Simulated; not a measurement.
# The self-interstitial Mo_i (8-fold void) in Na2MoO4 (Fd-3m) at charge +1, part 2 of 2

One charge state (+1) of a self-interstitial in Na2MoO4 (Fd-3m), run in a cell of 56 host atoms with 1 Mo put in.

Plane-wave PAW DFT, PBEsol; relaxation and single points of a defect supercell at fixed charge in a uniform background.

So far: The structure; Relaxation, PBEsol.

## (2) Relaxation, PBEsol (continued)

Level of this step: plane-wave PAW DFT, PBEsol; relaxation of all atoms of a defect supercell at fixed charge in a uniform background.

Relaxation path (22 of 41):

```
step  energy less that of the first step (eV)  largest force component (eV/Å)
   1                                   0.0000                          4.8776
   3                                  -7.1551                          0.9641
   5                                  -7.8613                          0.4606
   7                                  -7.9927                          0.3674
   9                                  -8.1026                          0.3745
  11                                  -8.1945                          0.1832
  12                                  -8.2097                          0.3534
  14                                  -8.4732                          0.9798
  16                                  -8.8243                          2.3090
  18                                  -9.7705                          1.1989
  20                                 -10.6069                          1.0309
  22                                 -11.5351                          0.9824
  24                                 -11.8494                          0.4588
  26                                 -11.8657                          0.5266
  28                                 -11.9187                          0.2582
  30                                 -11.9301                          0.0657
  31                                 -11.9598                          0.2077
  33                                 -12.1331                          0.3909
  35                                 -12.2263                          0.1276
  37                                 -12.2394                          0.0359
  39                                 -12.2402                          0.0506
  41                                 -12.2412                          0.0120
```

Relaxation steps 26, 34, 39 were tried and not accepted.

The atoms that moved most (Å, from the sites as typed, ahead of the random displacement, the mean shift of all atoms taken out):

```
atom      dx      dy      dz  length
Mo57   2.834  -0.128   0.138   2.840
Mo19   0.855  -0.047   0.043   0.857
 Na1  -0.691   0.208   0.199   0.749
 Na6  -0.688  -0.195  -0.207   0.745
 O42  -0.231   0.458  -0.461   0.690
 O55  -0.531  -0.168  -0.127   0.572
 O28  -0.531   0.127   0.165   0.571
 O29   0.501   0.016   0.003   0.501
```

The largest force component ends at 0.0120 eV/Å, within the tolerance of 0.02 eV/Å. The energy fell by 12.24 eV, counted from the randomly displaced start.

Neighbours of Mo57 at the end:

```
atom  distance (Å)
 O29         1.887
 O50         1.890
 O46         1.969
 O41         2.168
Mo19         2.566
Mo22         2.696
 Na1         3.051
 Na6         3.055
```

## (3) Single point

The relaxed structure is kept and the sampling changed to a 2×2×2 shifted mesh. This run also reports how far each state near the gap is spread, and the spin density at the nuclei.

The sampling is now a 2×2×2 shifted mesh.

File qp1_M1.point/input.yaml:

```yaml
crystal:
  checkpoint: "../qp1_M1.relax.run"
  host: checkpoint
total_charge: 1
basis:
  ecutwfc: 420
  xc_grid: 2
hamiltonian:
  xc: pbesol
kpoints:
  mp_grid: { grid: [2, 2, 2], shift: [0.5, 0.5, 0.5] }
magnetization:
  spin_polarized: true
  initial_magnetization: 1
  spin_locking: { lock_magnetization: hard }
scf:
  occupations: { method: fermi_dirac, width: 0.01 }
  max_iter: 100
output:
  forces: true
  eigenvalues: true
  charged_corrections:
    epsilon: 2.94
    static_epsilon: 6.43
    defect_position: [0.0, 1.0, 0.0]
  eigenstates: { localisation: true }
  populations: true
  efg: {}
checkpoint:
  read: "../qp1_M1.relax.run"
  write: "../qp1_M1.point.run"
  compress: false
  write_wavefunctions: false
  write_every: 100000
```

Run with:

```bash
$ dft run input.yaml --threads 4 --pin off --max-ram 7536MiB --backend cpu --events-out ev --progress --plain --runs-dir out
```

Numbers of over 12 decimals in the logs are rounded to 6 here.

What it wrote:

```text
[...]
crystal.checkpoint: the structure is that of <dir>, a `relax` run, at its step 41: its result, under pbesol at a charge of 1 e; 57 atoms read, 0 with a starting moment; crystal.structure_sha256 for this input is
Mo: output.efg is read without spin–orbit coupling, which moves field gradients at and beside such atoms by some per cent and up to a factor of two; PAW files take it under magnetization.noncollinear and magnetization.spin_orbit
[...]
Crystal: 57 atoms, lattice volume = 750.032 Å³
Basis set: ecut = 420 eV, 14771 PW (Γ), exchange–correlation on 128×128×128 points (8 copies of the dense FFT grid, shifted against one another)
Bands: 288, of which v1, the nominal top of the filled ones, is band 231 counted from 1 (230 counted from 0)
Symmetry: 1 space group operations
[...]
k-points: 4 of 8 (time reversal used)
[...]
Stability of the state it starts from, as read at its close in the collinear treatment: not read negative (Ritz values of 1 − χ₀K, real part plus size of imaginary part, from 1.0 to 1.1, by its mixing steps under no symmetry); [...]
Starting moments: Σ|m| = 1 μB on 57 of 57 sites; this step starts from the density that it was given
[...]
iter 1 solved again at ethr=1.10e-7 eV; its pass at ethr=3.10e-3 eV (dr2=5.06e-4 eV) is discarded
[...]
SCF iter   6: F=-85676.008533 eV  HF=-85676.008533 eV  |F-HF|=6.52e-9  |Δ(HF+E_count)|=   2.04e-9  Δρ=1.03e-6 (↑1.03e-6 ↓8.87e-7)  dr2=3.34e-8  dr2_m=3.91e-10  M=1.000 μB ∫|m|=1.147 μB  ethr=2.17e-11  ⟨swp⟩=2.0  Hψ=6813  notcnv=0
SCF 1 converged in 6 iterations: F = -85676.008533 eV  dr2 = 3.34e-8
[...]
SCF converged after 6 iterations
[...]
Magnetization: 1.0000 μB (231.0000 up, 230.0000 down)
Absolute magnetization: 1.1583 μB (∫|ρ↑−ρ↓|, with the PAW one-centre terms)
[...]
Per-site moments (μB) at R_I (Å): [(0.000778985, 0.923887), (9.398678643032696e-6, 0.946534), (0.000155932, 0.912605), [... 54 left out ...]
Free energy (F): -85676.008533 eV
[...]
Internal energy: -85676.008533 eV  (E = F + TS)
E sigma→0 (E₀):  -85676.008533 eV
Fermi energy:    8.096913 (↑ 8.096988, ↓ 7.869480) eV
[...]
--- Forces (eV/Å), atoms counted from 1 ---
  atom   1  Na     0.00060950     0.00136109     0.00230198
  atom   2  Na     0.00174112     0.00238758     0.00209320
  [... 3 atoms left out ...]
  atom   6  Na    -0.00154732    -0.00171072     0.00044586
  [... 5 atoms left out ...]
  atom  12  Na    -0.00058126    -0.00198407     0.00222359
  [... 2 atoms left out ...]
  atom  15  Na     0.00125953    -0.00230310     0.00148189
  [... 12 atoms left out ...]
  atom  28  O     -0.00226799    -0.00120072    -0.00168926
  [... 11 atoms left out ...]
  atom  40  O      0.00419610     0.00554276    -0.00642341
  atom  41  O      0.00480986     0.00964467    -0.00540814
  [... 4 atoms left out ...]
  atom  46  O     -0.00596482     0.00412930     0.00281067
  [... 8 atoms left out ...]
  atom  55  O      0.00335593     0.00181744     0.00285946
  [... 1 atom left out ...]
  atom  57  Mo    -0.01910403    -0.00706754    -0.01288383
  max |Σ_I F_I| component: 2.22e-4 eV/Å
--- PAW observables at the nuclei: V_zz in 10²¹ V/m², potentials from the cell's mean, atoms counted from 1 ---
  atom   1  Na V_zz =    -0.770579   η = 0.7419   by run symmetry: allowed
            electrostatic potential = -979.018306 V   contact ρ = 5876.441436 e/Å³   contact ρ_s (e/Å³): all electrons +0.028989, valence +0.028733
  [... 8 lines on atoms farther from the defect left out ...]
  atom   6  Na V_zz =    -0.771824   η = 0.7322   by run symmetry: allowed
[...]
atom  12  Na V_zz =    -1.446006   η = 0.6979   by run symmetry: allowed
[...]
atom  15  Na V_zz =    -0.934455   η = 0.9258   by run symmetry: allowed
[...]
atom  28  O  V_zz =    -3.406539   η = 0.5898   by run symmetry: allowed
[...]
atom  40  O  V_zz =    -4.428270   η = 0.0625   by run symmetry: allowed
[...]
atom  41  O  V_zz =    +3.389473   η = 0.5100   by run symmetry: allowed
[...]
atom  46  O  V_zz =    +0.505714   η = 0.3732   by run symmetry: allowed
[...]
atom  55  O  V_zz =    -3.389814   η = 0.5972   by run symmetry: allowed
[...]
atom  57  Mo V_zz =   -13.506548   η = 0.1533   by run symmetry: allowed
[...]
--- Charged-cell corrections in eV (Makov–Payne, q = +1.000 e, ε = 2.940 of the electrons, 6.430 with the ions) ---
[...]
E_corr1          = +0.764750  (monopole, q²α_M/2εL)
  F Makov-Payne    = n/a  (the rows are of the electrons' constant alone; dft place-levels tells what screens the charge)
[...]
--- Band table (eV; the first three rows and the last of 8) ---
[...]
[... further k-points left out ...]
--- Löwdin populations: 57 sites ---
  site symbol       q [e]    m [muB]
     0     Na      8.2591     0.0012
     1     Na      8.2426     0.0002
  [... 3 atoms left out ...]
     5     Na      8.2586     0.0010
  [... 5 atoms left out ...]
    11     Na      8.2630    -0.0006
  [... 2 atoms left out ...]
    14     Na      8.2626    -0.0002
  [... 12 atoms left out ...]
    27      O      6.7055    -0.0001
  [... 11 atoms left out ...]
    39      O      6.6981     0.0123
    40      O      6.7381     0.0071
  [... 4 atoms left out ...]
    45      O      6.7450     0.0110
  [... 8 atoms left out ...]
    54      O      6.7057    -0.0001
  [... 1 atom left out ...]
    56     Mo     13.1076     0.7528
  spilling = 0.004574 (of n_electrons = 461.000000)
```

Run time: 2.2 min. Hardware: 4 threads of Arm Neoverse V1, shared host; peak memory 4.2 GiB; 8 min of CPU time.

Under PBEsol at a 2×2×2 shifted mesh the largest force component on this structure is 0.02 eV/Å.

States next to the filling edge at the first k-point, on the run's own zero (eigenstates.tsv). The participation number counts the atoms that a state is spread over, of 57; bands count from 0.

```
spin  band  energy (eV)  occupation  participation  largest share on  share
down   224        4.742        1.00            5.6               O35   0.35
down   225        4.928        1.00            8.5               O42   0.27
down   226        4.988        1.00            3.5               O35   0.45
down   227        5.152        1.00            3.0               O42   0.54
down   228        6.846        1.00            4.1              Mo19   0.42
down   229        7.276        1.00            4.9              Mo57   0.38
down   230        8.460        0.00            5.5              Mo57   0.39
down   231        8.528        0.00            5.7              Mo21   0.35
down   232        8.885        0.00           15.1              Mo24   0.16
down   233        8.982        0.00           10.4              Mo21   0.24
down   234        9.075        0.00           10.5              Mo23   0.20
  up   225        4.920        1.00            8.5               O42   0.27
  up   226        4.971        1.00            3.6               O35   0.44
  up   227        5.134        1.00            3.0               O42   0.55
  up   228        6.755        1.00            4.6              Mo19   0.37
  up   229        7.110        1.00            5.0              Mo57   0.38
  up   230        7.772        1.00            3.3              Mo57   0.53
  up   231        8.421        0.00            6.4              Mo21   0.28
  up   232        8.826        0.00           12.7              Mo21   0.21
  up   233        8.957        0.00           11.1              Mo21   0.18
  up   234        9.049        0.00           14.1              Mo21   0.18
  up   235        9.089        0.00           13.5              Mo21   0.15
```

Under PBEsol at the first k-point of a 2×2×2 shifted mesh, the highest filled state is spin up, spread over 3 of 57 atoms, and the lowest empty one, 0.65 eV above it, is spin up, spread over 6 of 57 atoms.

Valence electrons by atom (Löwdin), nearest atoms first, with the excess over far atoms of the same element, which can also hold differences between inequivalent host sites (the log counts sites from 0):

```
atom  distance from the centre (Å)  electrons  excess
 O46                          1.73      6.745   0.073
 Na1                          1.94      8.259   0.008
 Na6                          1.94      8.259   0.008
 O41                          1.95      6.738   0.066
Na15                          2.02      8.263   0.012
Na12                          2.12      8.263   0.012
 O55                          2.36      6.706   0.033
 O28                          2.37      6.706   0.033
```

The largest moments in the atoms' spheres: Mo57 0.38, O50 0.04, O29 0.03, O35 0.02, O26 0.02, O54 0.02 μB.

Isotropic hyperfine couplings from the contact spin densities (Fermi contact term with core polarisation, no dipolar part), the largest:

```
atom  isotope  distance from the centre (Å)  contact spin density (e/Å³)  A (MHz)
Mo57     95Mo                          2.84                       -0.855     37.1
Mo22     95Mo                          3.73                       -0.170      7.4
 Na1     23Na                          1.94                       0.0290      5.1
 Na6     23Na                          1.94                       0.0250      4.4
Mo19     95Mo                          3.69                      -0.0755      3.3
Mo21     95Mo                          3.79                      -0.0686      3.0
 O50      17O                          4.26                       0.0203     -1.8
 O29      17O                          4.27                       0.0199     -1.8
Na12     23Na                          2.12                      -0.0101     -1.8
 O41      17O                          1.95                      -0.0189      1.7
```

## (4) Results

| Quantity | Value |
| --- | --- |
| charge | +1 |
| total moment | 1.00 μB, locked in the input |
| energy gained in the first finished relaxation of this state as set up | 12.24 eV, from the start as set up |
| largest displacement from the places given at the start | 2.84 Å |
| neighbours of Mo57 | O 1.89, O 1.89, O 1.97, O 2.17, Mo 2.57, Mo 2.70 Å |
| highest filled state at the first k-point | spin up, spread over 3 of 57 atoms |
| lowest empty state at the first k-point | 0.65 eV above it, spin up, spread over 6 of 57 atoms |
| largest contact hyperfine coupling | 37 MHz (95Mo, Mo57) |

What this shows: At charge +1 the cell relaxes by 12.24 eV from its start (a figure that depends in part on that start) in its first finished relaxation; after the last one (PBEsol) atoms stand up to 2.84 Å from the places given at the start; at the first k-point the highest filled state is spread over 3 of 57 atoms and the lowest empty one lies 0.65 eV above it. The energy fell by 12.241 eV from the randomly displaced start; against the sites as typed, Mo57 ends farthest off, by 2.84 Å, once the mean shift is taken out. Mo57 ends 2.84 Å from where it was put, so the defect's name tells the start alone. Limits: PBEsol makes the gap too small and tends to spread out bound carriers.

[Logs are printed without paths, hosts, clocks, repeated set-up lines and the standing remarks that a program may print on its own settings, such as how far it seeks lower states.]

[Hosts, paths, dates, database ids (printed as entryN), source tags and the programs' standing remarks are cut or masked in the printed files.]

[A defect's name tells the site on which it was built; relaxed atoms can leave that site.]

[For some hosts the program warned that the k-mesh of the response run may be too coarse for force constants and the static dielectric constant; such warnings are not shown here.]
